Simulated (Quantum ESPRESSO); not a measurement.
# InP (F-43m): modes at Γ and the response to a field

Which modes does InP (F-43m) have at the zone centre?

Method: DFT LDA, scalar-relativistic, plane waves, PseudoDojo norm-conserving pseudopotentials, in Quantum ESPRESSO 7.5.

Experimental background.

For InP, zinc blende (bulk InP reference crystal), “Universal growth of ultra-thin III–V semiconductor single crystals” (2020, pmc:7414113) gives, by Raman, 532 nm excitation: Raman mode (TO, bulk) 306 cm⁻¹ [bulk reference spectrum shown in the supplement; assignment to TO implied by order].

The database entry behind the starting cell differs from later determinations by our own check (0.1 to 0.3 % short, probably kX units), so it need not match the best structure at ambient conditions.

### Step 1. The structure

Symmetry: F-43m, No. 216, cubic system. Conventional cell: a = 5.861 Å, b = 5.861 Å, c = 5.861 Å, α = 90.00°, β = 90.00°, γ = 90.00°. Nearest to In lie 4 P at 2.54 Å. Nearest to P lie 4 In at 2.54 Å. Farther neighbours are not listed.

### Step 2. A probe with smearing

A cheap run with smearing and empty bands tells whether the crystal has a gap, which decides between fixed occupations and smearing later on.

probe.in reads:

```
&CONTROL
  calculation = 'scf'
  prefix      = 'x'
  outdir      = './tmp'
  pseudo_dir  = './pseudo'
  tprnfor     = .true.
  tstress     = .true.
  verbosity   = 'high'
/
&SYSTEM
  ibrav       = 2
  celldm(1)   = 11.07568482
  nat         = 2
  ntyp        = 2
  ecutwfc     = 77.0
  occupations = 'smearing'
  smearing    = 'gaussian'
  degauss     = 0.01
/
&ELECTRONS
  conv_thr         = 1.0d-07
  mixing_beta      = 0.7
  electron_maxstep = 100
/
ATOMIC_SPECIES
 In    114.8180  In.upf
 P      30.9738  P.upf
ATOMIC_POSITIONS crystal
 In     0.000000000   0.000000000   0.000000000
 P      0.250000000   0.250000000   0.250000000
K_POINTS automatic
 6 6 6 1 1 1
```

Launch:

```
OMP_NUM_THREADS=1 mpirun -n 4 pw.x -nk 4 -in probe.in > probe.out
```

Output:

```text
[banners, grids, parts of the stress and lines that vanish by symmetry left out]
Program PWSCF v.7.5
     bravais-lattice index     =            2
     lattice parameter (alat)  =      11.0757  a.u.
[...]
kinetic-energy cutoff     =      77.0000  Ry
     charge density cutoff     =     308.0000  Ry
     scf convergence threshold =      1.0E-07
[...]
Exchange-correlation= SLA  PW   NOGX NOGC
                           (   1   4   0   0   0   0   0)
[...]
24 Sym. Ops. (no inversion) found
[...]
(     0          1          0      )
                  (     0          0          1      )
[...]
(  0.0000000  1.0000000  0.0000000 )
                  (  0.0000000  0.0000000  1.0000000 )
[...]
(     1          0         -1      )
                  (     0          0         -1      )
[...]
(  0.0000000  1.0000000  0.0000000 )
[...]
(    -1          0          1      )
                  (    -1          0          0      )
[...]
(  0.0000000  0.0000000  1.0000000 )
                  (  0.0000000 -1.0000000  0.0000000 )
[...]
number of k points=    28  Gaussian smearing, width (Ry)=  0.0100
[...]
End of self-consistent calculation
[...]
the Fermi energy is     7.5206 ev
!    total energy              =    -146.43857096 Ry
[...]
convergence has been achieved in   6 iterations
[...]
atom    1 type  1   force =    -0.00000000    0.00000000   -0.00000000
     atom    2 type  2   force =     0.00000000   -0.00000000    0.00000000
[...]
Total force =     0.000000     Total SCF correction =     0.000000
[...]
total   stress  (Ry/bohr**3)                   (kbar)     P=      -13.73
[...]
XML data file, charge density, pseudopotentials, collected wavefunctions

   JOB DONE.
```

Elapsed: 5.8 s, on 4 MPI ranks of Arm Neoverse V1, shared host; 23 s of CPU time.

This step gave:

| Property | Result |
| --- | --- |
| volume per atom | 25.17 Å³ |
| pressure | -1.373 GPa |
| gap on the k-mesh | 1.298 eV |

A gap of 1.3 eV opens on this mesh, so the crystal is taken as an insulator; the start stands at -1.4 GPa.

### Step 3. Relaxing the cell and atoms

The relaxation runs at a cutoff a fifth above that of the response, since stress converges more slowly with the basis than frequencies do. Forces and stress are brought to rest with tight thresholds.

relax.in reads:

```
&CONTROL
  calculation   = 'vc-relax'
  prefix        = 'x'
  outdir        = './tmp'
  pseudo_dir    = './pseudo'
  tprnfor       = .true.
  tstress       = .true.
  forc_conv_thr = 2.0d-05
  etot_conv_thr = 1.0d-07
  nstep         = 40
/
&SYSTEM
  ibrav       = 2
  celldm(1)   = 11.07568482
  nat         = 2
  ntyp        = 2
  ecutwfc     = 92
  occupations = 'fixed'
  nbnd        = 11
/
&ELECTRONS
  conv_thr         = 1.0d-11
  mixing_beta      = 0.7
  electron_maxstep = 100
/
&IONS
/
&CELL
  press_conv_thr = 0.2
/
ATOMIC_SPECIES
 In    114.8180  In.upf
 P      30.9738  P.upf
ATOMIC_POSITIONS crystal
 In     0.000000000   0.000000000   0.000000000
 P      0.250000000   0.250000000   0.250000000
K_POINTS automatic
 8 8 8 1 1 1
```

Launch:

```
OMP_NUM_THREADS=1 mpirun -n 4 pw.x -nk 4 -in relax.in > relax.out
```

Output:

```text
[banners, grids, parts of the stress and lines that vanish by symmetry left out]
[banner, memory and clock lines left out]
Program PWSCF v.7.5

[...]
kinetic-energy cutoff     =      92.0000  Ry
     charge density cutoff     =     368.0000  Ry
     scf convergence threshold =      1.0E-11
[...]
energy convergence thresh.=      1.0E-07
     force convergence thresh. =      2.0E-05
     press convergence thresh. =      2.0E-01
     Exchange-correlation= SLA  PW   NOGX NOGC
                           (   1   4   0   0   0   0   0)
[...]
24 Sym. Ops. (no inversion) found
[...]
number of k points=    60
[...]
End of self-consistent calculation
[...]
highest occupied, lowest unoccupied level (ev):     6.8285    7.9002
!    total energy              =    -146.43860102 Ry
[...]
convergence has been achieved in  11 iterations
[...]
atom    1 type  1   force =     0.00000000    0.00000000   -0.00000000
     atom    2 type  2   force =    -0.00000000   -0.00000000    0.00000000
     Total force =     0.000000     Total SCF correction =     0.000000
[...]
total   stress  (Ry/bohr**3)                   (kbar)     P=      -13.32
[...]
number of bfgs steps    =   0
[...]
CELL_PARAMETERS (alat= 11.07568482)
[...]
ATOMIC_POSITIONS (crystal)
In              -0.0000000000        0.0000000000        0.0000000000
P                0.2500000000        0.2500000000        0.2500000000
[...]
New effective cutoffs (rho, wfc):  368.55   92.41
[...]
End of self-consistent calculation
[...]
highest occupied, lowest unoccupied level (ev):     6.9156    8.0161
!    total energy              =    -146.43877469 Ry
[...]
convergence has been achieved in   5 iterations
[...]
atom    1 type  1   force =     0.00000000    0.00000000    0.00000000
     atom    2 type  2   force =     0.00000000    0.00000000   -0.00000000
     Total force =     0.000000     Total SCF correction =     0.000000
[...]
total   stress  (Ry/bohr**3)                   (kbar)     P=       -8.84
[...]
number of bfgs steps    =   1
[...]
CELL_PARAMETERS (alat= 11.07568482)
[...]
ATOMIC_POSITIONS (crystal)
In               0.0000000000        0.0000000000       -0.0000000000
P                0.2500000000        0.2500000000        0.2500000000
[...]
New effective cutoffs (rho, wfc):  371.07   93.05
[...]
End of self-consistent calculation
[...]
highest occupied, lowest unoccupied level (ev):     7.0478    8.1923
!    total energy              =    -146.43889989 Ry
[...]
convergence has been achieved in   8 iterations
[...]
atom    1 type  1   force =     0.00000000   -0.00000000    0.00000000
     atom    2 type  2   force =     0.00000000   -0.00000000    0.00000000
     Total force =     0.000000     Total SCF correction =     0.000000
[...]
total   stress  (Ry/bohr**3)                   (kbar)     P=       -1.82
[...]
number of bfgs steps    =   2
[...]
CELL_PARAMETERS (alat= 11.07568482)
[...]
ATOMIC_POSITIONS (crystal)
[...]
New effective cutoffs (rho, wfc):  371.72   93.21
[...]
End of self-consistent calculation
[...]
highest occupied, lowest unoccupied level (ev):     7.0821    8.2380
!    total energy              =    -146.43890520 Ry
[...]
convergence has been achieved in   7 iterations
[...]
atom    1 type  1   force =     0.00000000    0.00000000    0.00000000
     atom    2 type  2   force =     0.00000000    0.00000000   -0.00000000
     Total force =     0.000000     Total SCF correction =     0.000000
[...]
total   stress  (Ry/bohr**3)                   (kbar)     P=        0.04
[...]
number of bfgs steps    =   3
[...]
small trust_radius: resetting bfgs history
[...]
CELL_PARAMETERS (alat= 11.07568482)
[...]
ATOMIC_POSITIONS (crystal)
[...]
New effective cutoffs (rho, wfc):  371.72   93.21
[...]
End of self-consistent calculation
[...]
highest occupied, lowest unoccupied level (ev):     7.0818    8.2376
!    total energy              =    -146.43890520 Ry
[...]
convergence has been achieved in   3 iterations
[...]
atom    1 type  1   force =     0.00000000    0.00000000    0.00000000
     atom    2 type  2   force =    -0.00000000   -0.00000000   -0.00000000
     Total force =     0.000000     Total SCF correction =     0.000000
[...]
total   stress  (Ry/bohr**3)                   (kbar)     P=        0.03
[...]
bfgs converged in   5 scf cycles and   4 bfgs steps
[...]
End of BFGS Geometry Optimization
     Final enthalpy           =    -146.4389051998 Ry
     File ./tmp/x.bfgs deleted, as requested
[...]
CELL_PARAMETERS (alat= 11.07568482)
[...]
ATOMIC_POSITIONS (crystal)
In               0.0000000000        0.0000000000       -0.0000000000
P                0.2500000000        0.2500000000        0.2500000000
[...]
Final scf calculation at the relaxed structure.
[...]
kinetic-energy cutoff     =      92.0000  Ry
     charge density cutoff     =     368.0000  Ry
     scf convergence threshold =      1.0E-13
[...]
press convergence thresh. =      2.0E-01
     Exchange-correlation= SLA  PW   NOGX NOGC
                           (   1   4   0   0   0   0   0)
[...]
24 Sym. Ops. (no inversion) found
[...]
number of k points=    60
[...]
c_bands:  1 eigenvalues not converged
     c_bands:  1 eigenvalues not converged
     c_bands:  1 eigenvalues not converged
     c_bands:  1 eigenvalues not converged
[...]
c_bands:  1 eigenvalues not converged
     c_bands:  1 eigenvalues not converged
[...]
End of self-consistent calculation
[...]
highest occupied, lowest unoccupied level (ev):     7.0818    8.2376
!    total energy              =    -146.43890365 Ry
[...]
convergence has been achieved in  13 iterations
[...]
atom    1 type  1   force =    -0.00000000    0.00000000   -0.00000000
     atom    2 type  2   force =     0.00000000   -0.00000000    0.00000000
     Total force =     0.000000     Total SCF correction =     0.000000
[...]
total   stress  (Ry/bohr**3)                   (kbar)     P=        0.03
[...]
XML data file, charge density, pseudopotentials, collected wavefunctions
```

The job ended after 78 s (4 MPI ranks).

Relaxation path:

```
step  energy less that of the first step (eV)  largest force (eV/Å)  pressure (GPa)  volume (Å³)
   1                                   0.0000                0.0000           -1.33        50.33
   2                                  -0.0024                0.0000           -0.88        49.99
   3                                  -0.0041                0.0000           -0.18        49.48
   4                                  -0.0041                0.0000            0.00        49.35
   5                                  -0.0041                0.0000            0.00        49.35
   6                                  -0.0041                0.0000            0.00        49.35
```

```
conventional cell, symmetrised  before  after  change
                         a (Å)   5.861  5.823  -0.7 %
                         b (Å)   5.861  5.823  -0.7 %
                         c (Å)   5.861  5.823  -0.7 %
              volume (Å³/atom)   25.17  24.68  -1.9 %
```

The relaxed structure:

```cif
data_structure
_symmetry_space_group_name_H-M 'P 1'
_symmetry_Int_Tables_number 1
_cell_length_a 4.1173
_cell_length_b 4.1173
_cell_length_c 4.1173
_cell_angle_alpha 60.000
_cell_angle_beta 60.000
_cell_angle_gamma 60.000
_cell_volume 49.35
loop_
_atom_site_label
_atom_site_type_symbol
_atom_site_fract_x
_atom_site_fract_y
_atom_site_fract_z
_atom_site_occupancy
In1 In 0.00000 0.00000 0.00000 1
P2 P 0.25000 0.25000 0.25000 1
```

The last row of the table of steps is pw.x's closing run on a basis chosen anew for the final cell, so its energy can jump.

Numbers from this step:

| Property | Result |
| --- | --- |
| volume per atom | 24.68 Å³ |
| pressure | 0.003000 GPa |
| gap on the k-mesh | 1.156 eV |

The volume changes by -1.9 % from the cell with which this run began.

### Step 4. Self-consistent run for the response

The response is built on this ground state, so it is converged far tighter than an energy would need. With a gap, occupations are fixed, which also allows the response to an electric field.

scf.in reads:

```
&CONTROL
  calculation = 'scf'
  prefix      = 'x'
  outdir      = './tmp'
  pseudo_dir  = './pseudo'
  tprnfor     = .true.
  tstress     = .true.
/
&SYSTEM
  ibrav       = 2
  celldm(1)   = 11.00340652
  nat         = 2
  ntyp        = 2
  ecutwfc     = 77.0
  occupations = 'fixed'
  nbnd        = 11
/
&ELECTRONS
  conv_thr         = 1.0d-12
  mixing_beta      = 0.7
  electron_maxstep = 100
/
ATOMIC_SPECIES
 In    114.8180  In.upf
 P      30.9738  P.upf
ATOMIC_POSITIONS crystal
 In     0.000000000   0.000000000   0.000000000
 P      0.250000000   0.250000000   0.250000000
K_POINTS automatic
 8 8 8 1 1 1
```

Launch:

```
OMP_NUM_THREADS=1 mpirun -n 4 pw.x -nk 4 -in scf.in > scf.out
```

Output:

```text
[banners, grids, parts of the stress and lines that vanish by symmetry left out]
[banner, memory and clock lines left out]
Program PWSCF v.7.5

[...]
kinetic-energy cutoff     =      77.0000  Ry
     charge density cutoff     =     308.0000  Ry
     scf convergence threshold =      1.0E-12
[...]
Exchange-correlation= SLA  PW   NOGX NOGC
                           (   1   4   0   0   0   0   0)
[...]
24 Sym. Ops. (no inversion) found
[...]
number of k points=    60
[...]
c_bands:  1 eigenvalues not converged
[...]
End of self-consistent calculation
[...]
highest occupied, lowest unoccupied level (ev):     7.0818    8.2376
!    total energy              =    -146.43887900 Ry
[...]
convergence has been achieved in  10 iterations
[...]
atom    1 type  1   force =     0.00000000    0.00000000    0.00000000
     atom    2 type  2   force =     0.00000000    0.00000000    0.00000000
     Total force =     0.000000     Total SCF correction =     0.000000
[...]
total   stress  (Ry/bohr**3)                   (kbar)     P=       -0.00
[...]
XML data file, charge density, pseudopotentials, collected wavefunctions
```

Elapsed: 15 s, on 4 MPI ranks.

Numbers from this step:

| Property | Result |
| --- | --- |
| pressure | 0 GPa |

The cell stands at 0 GPa, close enough for phonons.

(Part 1 of 2 ends here.)

[Host names and launcher messages were left out of these logs when they were recorded.]

[Logs are printed without paths, hosts, clocks, repeated set-up lines and the standing remarks that a program may print on its own settings, such as how far it seeks lower states.]

[Hosts, paths, dates, database ids (printed as entryN), source tags and the programs' standing remarks are cut or masked in the printed files.]
